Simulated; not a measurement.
# Band gap of BaZrO3 (Pm-3m) from density functionals to GW, part 2 of 2

What gap does each level of theory give for BaZrO3 (Pm-3m), and in what time?

Density functionals, hybrids and G0W0, plane waves, PAW. Known limits of the many-body steps: finite bands, screening cutoff and k mesh; no spin-orbit coupling in G0W0.

So far. Step 6 (HSE06 on the 4×4×4 mesh): Over mesh and listed points the gap is 4.713 eV, from k = (0.500, 0.500, 0.500) to k = Γ. The least direct gap found is 4.982 eV, at k = Γ. HSE06 against PBE: 4.713 − 3.240 = +1.473 eV. The runs also differ in mesh (6×6×6 and 4×4×4), so how much of this comes from the functional alone is not known. Step 7 (PBE0 on the 4×4×4 mesh): Over mesh and listed points the gap is 5.466 eV, from k = (0.500, 0.500, 0.500) to k = Γ. The least direct gap found is 5.729 eV, at k = Γ.

In doubt: masses and optical values from hybrid runs of this build are listed as unsure (step 10), which bears on the screening that GW takes from such a start.

### Step 8. DDH-PBE0 on the 4×4×4 mesh

The input asks for a share of exact exchange of one over the crystal's ε∞, which the program works out first.

This step: DFT, dielectric-dependent PBE0 (fraction 1/eps_inf of PBE), plane waves, PAW.

input.yaml

```yaml
crystal:
  lattice:
    - [4.19134, 0.0, 0.0]
    - [0.0, 4.19134, 0.0]
    - [0.0, 0.0, 4.19134]
  atoms:
    - { symbol: Ba, position: [0.0, 0.0, 0.0] }
    - { symbol: Zr, position: [0.5, 0.5, 0.5] }
    - { symbol: O, position: [0.0, 0.5, 0.5] }
    - { symbol: O, position: [0.5, 0.0, 0.5] }
    - { symbol: O, position: [0.5, 0.5, 0.0] }
  host: atoms
kpoints:
  mp_grid: { grid: [4, 4, 4] }
  band_path:
    path: [[0.0, 0.0, 0.0], [0.0, 0.5, 0.0], [0.5, 0.5, 0.0], [0.5, 0.5, 0.5]]
    npoints: 1
hamiltonian:
  xc:
    exchange: pbe
    correlation: pbe
    exx: { coeff: inverse_dielectric }
scf:
  occupations: { method: fixed }
  n_extra_bands: 5
output:
  eigenvalues: true
```

The run is started by

```sh
$ dft run input.yaml --threads 3 --pin off --max-ram 64512MiB --backend cuda --events-out ev --progress --plain --runs-dir out --devices 1 --max-vram 24GiB  # rebuilt from the run's record
```

Numbers of over 12 decimals in the logs are rounded to 6 here.

The program printed:

```text
[...]
the fraction of exact exchange is that of a crystal of Ba1Zr1O3
GPUs: using 1 of 1 available (devices: 1).
[...]
a weight of exact exchange comes from the crystal, and the text's number only plans the run
Solving k-mesh 4×4×4 for the fraction of exact exchange
[...]
Fermi energy:    8.671573 eV
[...]
--- Band table (eV; the first three rows and the last of 10) ---
  k-point 0: bands = [... 16 lower, 7.6088, 8.4200, 8.4200, 8.4200, 13.7287, 13.7287, 13.7287, 15.2329, ... 1 higher]
  k-point 1: bands = [... 16 lower, 7.2567, 7.3394, 8.2514, 8.2514, 13.9164, 14.9835, 14.9835, 16.1165, ... 1 higher]
  k-point 2: bands = [... 16 lower, 6.8625, 6.9494, 8.1490, 8.1490, 14.1394, 16.4158, 16.4158, 17.1111, ... 1 higher]
  k-point 9: bands = [... 16 lower, 6.0381, 8.6716, 8.6716, 8.6716, 16.6177, 16.6177, 16.6177, 17.8339, ... 1 higher]
[key lines of the parts left out:]
Free energy (F): -11849.394790 eV
```

Wall time 21 s (1 × NVIDIA H100 80GB HBM3 (shared by 3 runs) with 3 threads of AMD EPYC 7R13 (Zen 3), shared host); peak memory 1.3 GiB.

Numbers from this step:

| Property | Result |
| --- | --- |
| gap | 5.057 eV |
| valence top at | R |
| conduction bottom at | Γ |
| least direct gap | 5.309 eV |
| exact-exchange fraction | 0.2056 |

Over mesh and listed points the gap is 5.057 eV, from k = (0.500, 0.500, 0.500) to k = Γ. The least direct gap found is 5.309 eV, at k = Γ. DDH-PBE0 against PBE0: 5.057 − 5.466 = −0.409 eV, with the same mesh, files and cutoff, and both edges at the same k points.

### Step 9. G0W0@PBE, 4×4×4 mesh, 472 empty bands, screening to 200 eV

G0W0 replaces the xc potential by a self-energy built once from the orbitals of the start. Levels are corrected in the window of bands that the input names, at points of the mesh.

This step: G0W0 on PBE, plane waves, PAW.

input.yaml

```yaml
crystal:
  lattice:
    - [4.19134, 0.0, 0.0]
    - [0.0, 4.19134, 0.0]
    - [0.0, 0.0, 4.19134]
  atoms:
    - { symbol: Ba, position: [0.0, 0.0, 0.0] }
    - { symbol: Zr, position: [0.5, 0.5, 0.5] }
    - { symbol: O, position: [0.0, 0.5, 0.5] }
    - { symbol: O, position: [0.5, 0.0, 0.5] }
    - { symbol: O, position: [0.5, 0.5, 0.0] }
kpoints:
  mp_grid: { grid: [4, 4, 4] }
hamiltonian:
  xc: pbe
scf:
  occupations: { method: fixed }
gw:
  n_empty_bands: 472
  ecut_chi: 200.0
  qp_bands: [v2, c2]
  qp_kpoints: band_edges
  screening: { model: contour_deformation }
```

The program printed:

```text
GPUs: using 1 of 1 available (devices: 1).
[...]
GPU FFT provider: cuFFT
GPU libraries: cuBLAS 13.8.2, cuFFT 12.4.0, cuSOLVER 12.3.4
Crystal: 5 atoms, lattice volume = 73.631 Å³
Basis set: ecut = 420 eV, 1419 PW (Γ)
Bands: 25, of which v1, the nominal top of the filled ones, is band 20 counted from 1 (19 counted from 0)
Symmetry: 48 space group operations
[...]
k-points: 10 of 64
[...]
1    22     14.2512   -11.1355    -4.9431   -16.9231  0.7939    15.1039    15.0957  root
[...]
9    19      9.8328   -25.4957     4.3108   -20.4220  0.7417     9.0616     9.0698  root
     9    20      9.8328   -25.4957     4.3108   -20.4220  0.7417     9.0616     9.0698  root
     9    21     15.9012    -7.5861    -4.4779   -12.6896  0.8267    16.5305    16.5269  root
     9    22     15.9012    -7.5861    -4.4779   -12.6896  0.8267    16.5305    16.5269  root
[key lines of the parts left out:]
SCF converged after 6 iterations
Free energy (F): -11844.660692 eV
Fermi energy:    9.832809 eV
```

Elapsed: 14 s, on 1 × NVIDIA H100 80GB HBM3 (shared by 3 runs) with 3 threads; peak memory 1.6 GiB; 15 s of CPU time.

This step gave:

| Quantity | Value |
| --- | --- |
| bands summed | 492 |
| RPA ε∞ on this mesh (eigenvalues) | 4.734, 4.734, 4.734 |
| plane waves in the screening matrix | 461 |
| G0W0 gap over the corrected points | 4.728 eV |
| k of the valence top | -0.5, -0.5, -0.5 |
| k of the conduction bottom | 0, 0, 0 |
| starting gap on the mesh | 3.234 eV |
| Z at the valence top | 0.7417 |
| Z at the conduction bottom | 0.8120 |
| least direct G0W0 gap over the corrected points | 4.978 eV |

Over 8 of 10 irreducible mesh points the G0W0 gap is 4.728 eV, from k = (-0.500, -0.500, -0.500) to k = Γ. The PBE gap of this run on the mesh is 3.234 eV. The two states that bound the G0W0 gap lie that far apart at the start, so the correction of the gap is 4.728 − 3.234 = +1.494 eV.

### Step 10. G0W0@HSE06, 4×4×4 mesh, 219 empty bands, screening to 120 eV

This step: G0W0 on HSE06, plane waves, PAW.

Edit input.yaml of step 9 so:

```diff
@@ -14,3 +14,3 @@
 hamiltonian:
-  xc: pbe
+  xc: hse06
 scf:
@@ -18,4 +18,4 @@
 gw:
-  n_empty_bands: 472
-  ecut_chi: 200.0
+  n_empty_bands: 219
+  ecut_chi: 120
   qp_bands: [v2, c2]
```

The program printed:

```text
GPUs: using 1 of 1 available (devices: 1).
[...]
GPU FFT provider: cuFFT
GPU libraries: cuBLAS 13.8.2, cuFFT 12.4.0, cuSOLVER 12.3.4
Crystal: 5 atoms, lattice volume = 73.631 Å³
Basis set: ecut = 420 eV, 1419 PW (Γ)
Bands: 25, of which v1, the nominal top of the filled ones, is band 20 counted from 1 (19 counted from 0)
Symmetry: 48 space group operations
[...]
k-points: 10 of 64
[...]
1    21     13.7059    -9.3728    -4.5564   -14.5539  0.8388    14.3335    14.3307  root
     1    22     14.7691   -10.5535    -4.5170   -15.7823  0.8276    15.4849    15.4810  root
[...]
9    19      8.8033   -25.5299     4.1410   -21.5147  0.7823     8.9289     8.9291  root
     9    20      8.8033   -25.5299     4.1410   -21.5147  0.7823     8.9289     8.9291  root
     9    21     16.4120    -7.3849    -4.0846   -12.0125  0.8529    16.9568    16.9550  root
     9    22     16.4120    -7.3849    -4.0846   -12.0125  0.8529    16.9568    16.9550  root
[key lines of the parts left out:]
Free energy (F): -11851.475844 eV
Fermi energy:    8.803301 eV
```

Elapsed: 40 s, on 1 × NVIDIA H100 80GB HBM3 (shared by 3 runs) with 3 threads; peak memory 1.5 GiB; 48 s of CPU time.

This step gave:

* bands summed: 239
* RPA ε∞ on this mesh (eigenvalues): 3.777, 3.777, 3.777
* plane waves in the screening matrix: 251
* G0W0 gap over the corrected points: 5.188 eV
* k of the valence top: -0.5, -0.5, -0.5
* k of the conduction bottom: 0, 0, 0
* starting gap on the mesh: 4.713 eV
* Z at the valence top: 0.7823
* Z at the conduction bottom: 0.8410
* least direct G0W0 gap over the corrected points: 5.450 eV

Over 8 of 10 irreducible mesh points the G0W0 gap is 5.188 eV, from k = (-0.500, -0.500, -0.500) to k = Γ. The HSE06 gap of this run on the mesh is 4.713 eV. The two states that bound the G0W0 gap lie that far apart at the start, so the correction of the gap is 5.188 − 4.713 = +0.475 eV. G0W0@HSE06 against G0W0@PBE with 239 bands (a further run, in the table below): 5.188 − 4.619 = +0.569 eV, with the same mesh, files and cutoffs, and both edges at the same k points.

### Step 11. G0W0@r2SCAN, 4×4×4 mesh, 219 empty bands, screening to 120 eV

This step: G0W0 on r2SCAN, plane waves, PAW.

Edit input.yaml of step 10 so:

```diff
@@ -14,3 +14,3 @@
 hamiltonian:
-  xc: hse06
+  xc: r2scan
 scf:
```

The program printed:

```text
GPUs: using 1 of 1 available (devices: 1).
[...]
GPU FFT provider: cuFFT
GPU libraries: cuBLAS 13.8.2, cuFFT 12.4.0, cuSOLVER 12.3.4
Crystal: 5 atoms, lattice volume = 73.631 Å³
Basis set: ecut = 500 eV, 1863 PW (Γ), exchange–correlation on 128×128×128 points (64 copies of the dense FFT grid, shifted against one another)
Bands: 25, of which v1, the nominal top of the filled ones, is band 20 counted from 1 (19 counted from 0)
[...]
1    22     14.4536   -11.0277    -4.7049   -16.6781  0.8073    15.4083    15.3991  root
[...]
9    19      9.5246   -25.5414     4.4052   -20.8700  0.7606     9.2575     9.2583  root
     9    20      9.5246   -25.5414     4.4052   -20.8700  0.7606     9.2575     9.2583  root
     9    21     16.2242    -7.5739    -4.2103   -12.3992  0.8386    16.8423    16.8392  root
     9    22     16.2242    -7.5739    -4.2103   -12.3992  0.8386    16.8423    16.8392  root
[key lines of the parts left out:]
SCF converged after 7 iterations
Free energy (F): -11875.411255 eV
Fermi energy:    9.524566 eV
```

It took 11 s on 1 × NVIDIA H100 80GB HBM3 (shared by 3 runs) with 3 threads; peak memory 1.3 GiB.

Numbers from this step:

```
bands summed                                    : 239
RPA ε∞ on this mesh (eigenvalues)               : 4.254, 4.254, 4.254
plane waves in the screening matrix             : 251
G0W0 gap over the corrected points              : 4.796 eV
k of the valence top                            : -0.5, -0.5, -0.5
k of the conduction bottom                      : 0, 0, 0
starting gap on the mesh                        : 3.752 eV
Z at the valence top                            : 0.7606
Z at the conduction bottom                      : 0.8230
least direct G0W0 gap over the corrected points : 5.035 eV
```

Over 8 of 10 irreducible mesh points the G0W0 gap is 4.796 eV, from k = (-0.500, -0.500, -0.500) to k = Γ. The r2SCAN gap of this run on the mesh is 3.752 eV. The two states that bound the G0W0 gap lie that far apart at the start, so the correction of the gap is 4.796 − 3.752 = +1.044 eV. G0W0@r2SCAN against G0W0@HSE06 with 239 bands: 4.796 − 5.188 = −0.392 eV. The runs also differ in plane-wave cutoff (420 eV and 500 eV), so how much of this comes from the start alone is not known.

### Step 12. The ladder

Each gap is the least one over the points named; times are wall times on shared hosts, not benchmarks. A G0W0 time includes the run's own self-consistent start. Runs with listed points see these and the mesh alone, so an edge that moves elsewhere is missed. Rows marked * are further runs, not shown as steps, whose inputs differ from the G0W0 step on the same start in the columns given; solver thresholds can differ too. Symmetry makes (0.500, 0.500, 0.500) and (-0.500, -0.500, -0.500) one point.

```csv
level,mesh,"files, cutoff","bands summed, screening",points,gap (eV),valence top,conduction bottom,least direct gap (eV),time
LDA,6×6×6,"soft_2 PAW, 420 eV",-,mesh and listed points,3.130,"(0.500, 0.500, 0.500)",Γ,3.323,6.7 s
PBE,6×6×6,"soft_2 PAW, 420 eV",-,mesh and path,3.240,"(0.500, 0.500, 0.500)",Γ,3.436,6.6 s
PBE+SOC,6×6×6,"soft_2 PAW, 420 eV",-,mesh and listed points,3.210,"(0.500, 0.500, 0.500)",Γ,3.369,4 s
r2SCAN,6×6×6,"soft_2 PAW, 500 eV",-,mesh and listed points,3.758,"(0.500, 0.500, 0.500)",Γ,3.974,3.9 s
HSE06,4×4×4,"soft_2 PAW, 420 eV",-,mesh and listed points,4.713,"(0.500, 0.500, 0.500)",Γ,4.982,14 s
PBE0,4×4×4,"soft_2 PAW, 420 eV",-,mesh and listed points,5.466,"(0.500, 0.500, 0.500)",Γ,5.729,17 s
DDH-PBE0,4×4×4,"soft_2 PAW, 420 eV",-,mesh and listed points,5.057,"(0.500, 0.500, 0.500)",Γ,5.309,21 s
G0W0@PBE*,4×4×4,"soft_2 PAW, 420 eV","97, 60 eV",8 of 10 irreducible mesh points,4.677,"(-0.500, -0.500, -0.500)",Γ,4.857,7 s
G0W0@PBE*,4×4×4,"soft_2 PAW, 420 eV","239, 120 eV",8 of 10 irreducible mesh points,4.619,"(-0.500, -0.500, -0.500)",Γ,4.840,14 s
G0W0@PBE,4×4×4,"soft_2 PAW, 420 eV","492, 200 eV",8 of 10 irreducible mesh points,4.728,"(-0.500, -0.500, -0.500)",Γ,4.978,14 s
G0W0@HSE06,4×4×4,"soft_2 PAW, 420 eV","239, 120 eV",8 of 10 irreducible mesh points,5.188,"(-0.500, -0.500, -0.500)",Γ,5.450,40 s
G0W0@r2SCAN,4×4×4,"soft_2 PAW, 500 eV","239, 120 eV",8 of 10 irreducible mesh points,4.796,"(-0.500, -0.500, -0.500)",Γ,5.035,11 s
```

### Step 13. Summary of results

- LDA, over mesh and listed points: 3.130 eV
- PBE, over mesh and path: 3.240 eV
- PBE+SOC, over mesh and listed points: 3.210 eV
- r2SCAN, over mesh and listed points: 3.758 eV
- HSE06, over mesh and listed points: 4.713 eV
- PBE0, over mesh and listed points: 5.466 eV
- DDH-PBE0, over mesh and listed points: 5.057 eV
- G0W0@PBE (492 bands, 4×4×4), over 8 of 10 irreducible mesh points: 4.728 eV
- G0W0@HSE06, over 8 of 10 irreducible mesh points: 5.188 eV
- G0W0@r2SCAN, over 8 of 10 irreducible mesh points: 4.796 eV
- known limits: finite bands, screening cutoff and k mesh; no spin-orbit coupling in G0W0

What this shows: The rows run from 3.130 eV (LDA) to 5.466 eV (PBE0). They differ in mesh, plane-wave cutoff, bands and screening cutoff of G0W0 and the points over which the gap was sought as well as in level, so only pairs that share these are like for like. PBE against LDA: 3.240 − 3.130 = +0.110 eV, with the same mesh, files and cutoff, and both edges at the same k points. PBE+SOC against PBE: 3.210 − 3.240 = −0.030 eV, with the same mesh, set of files (read in its fully relativistic form for the spin-orbit run) and cutoff, and both edges at the same k points. The spin-orbit run sees mesh and listed points alone, so its gap is an upper bound: the coupling can move an edge off these points, and the change over the zone, its sign included where it is small, is not known. PBE0 against HSE06: 5.466 − 4.713 = +0.753 eV, with the same mesh, files and cutoff, and both edges at the same k points. DDH-PBE0 against PBE0: 5.057 − 5.466 = −0.409 eV, with the same mesh, files and cutoff, and both edges at the same k points. G0W0@HSE06 against G0W0@PBE with 239 bands: 5.188 − 4.619 = +0.569 eV, with the same mesh, files and cutoffs, and both edges at the same k points. The dielectric-dependent hybrid took 0.206 of exact exchange, against 0.25 in PBE0. G0W0@PBE (492 bands, 4×4×4) moves the gap of its own start on the mesh by 4.728 − 3.234 = +1.494 eV, between the same two levels. Both edges that PBE shows over mesh and path lie at k points where levels were corrected. Levels at other points were not corrected, so a lower G0W0 gap elsewhere in the zone is not ruled out. G0W0@HSE06 moves the gap of its own start on the mesh by 5.188 − 4.713 = +0.475 eV, between the same two levels. Both edges that HSE06 shows over mesh and listed points lie at k points where levels were corrected. Levels at other points were not corrected, so a lower G0W0 gap elsewhere in the zone is not ruled out. G0W0@r2SCAN moves the gap of its own start on the mesh by 4.796 − 3.752 = +1.044 eV, between the same two levels. Both edges that r2SCAN shows over mesh and listed points lie at k points where levels were corrected. Levels at other points were not corrected, so a lower G0W0 gap elsewhere in the zone is not ruled out. What spin-orbit coupling does to the G0W0 levels was not computed, so no sum with the G0W0 gap is formed. For G0W0@PBE: from 97 bands and 60 eV to 492 bands and 200 eV the gap moves by 4.728 − 4.677 = +0.051 eV (rung by rung 4.677, 4.619, 4.728 eV); bands and screening cutoff rise together, so their parts are not told apart. The gap turns back along the series (4.677, 4.619, 4.728 eV), so no line is drawn and the limit is not known. The other G0W0 rows are shown at one basis each (239 bands), so their distance from the limit is not known here. The G0W0 runs are scalar-relativistic. This is the ideal cubic cell; tilts or off-centring, which many perovskites show locally, are not in it. No pair of G0W0 runs that differ in the mesh alone is shown (4×4×4 is a supercell whose nearest images lie 17 Å apart), so the error from the mesh is not known here. G0W0@PBE runs of this series with other atomic data on the same mesh, not shown as steps, give 4.616 eV (hard PAW, 930 eV, 239 bands, screening to 120 eV; the table's row with the same empty bands and screening cutoff has 4.619 eV); where bands and cutoffs differ too, the part of the files is not isolated.

[Paths, hosts, dates, memory and timing lines, banners, echoed tables and standing remarks are left out of the program output.]

[Logs are printed without paths, hosts, clocks, repeated set-up lines and the standing remarks that a program may print on its own settings, such as how far it seeks lower states.]

[Runs of the session that timed out or met a known fault of the program may be left out.]

[Cells called generated may have been cut or substituted from an entry of the Crystallography Open Database or the Materials Project.]

[Hosts, paths, dates, database ids (printed as entryN), source tags and the programs' standing remarks are cut or masked in the printed files.]

[Where an RPA ε∞ is given, it is that of the G0W0 mesh and is not shown converged in it. Names of k-points follow the symmetry that the program found, which can be lower than the space group named. Band edges on a path are those of the sampled points; other points can move an edge, and change direct to indirect where valleys lie close.]

[Hybrid gaps are those of their k-mesh and are not shown converged in it.]
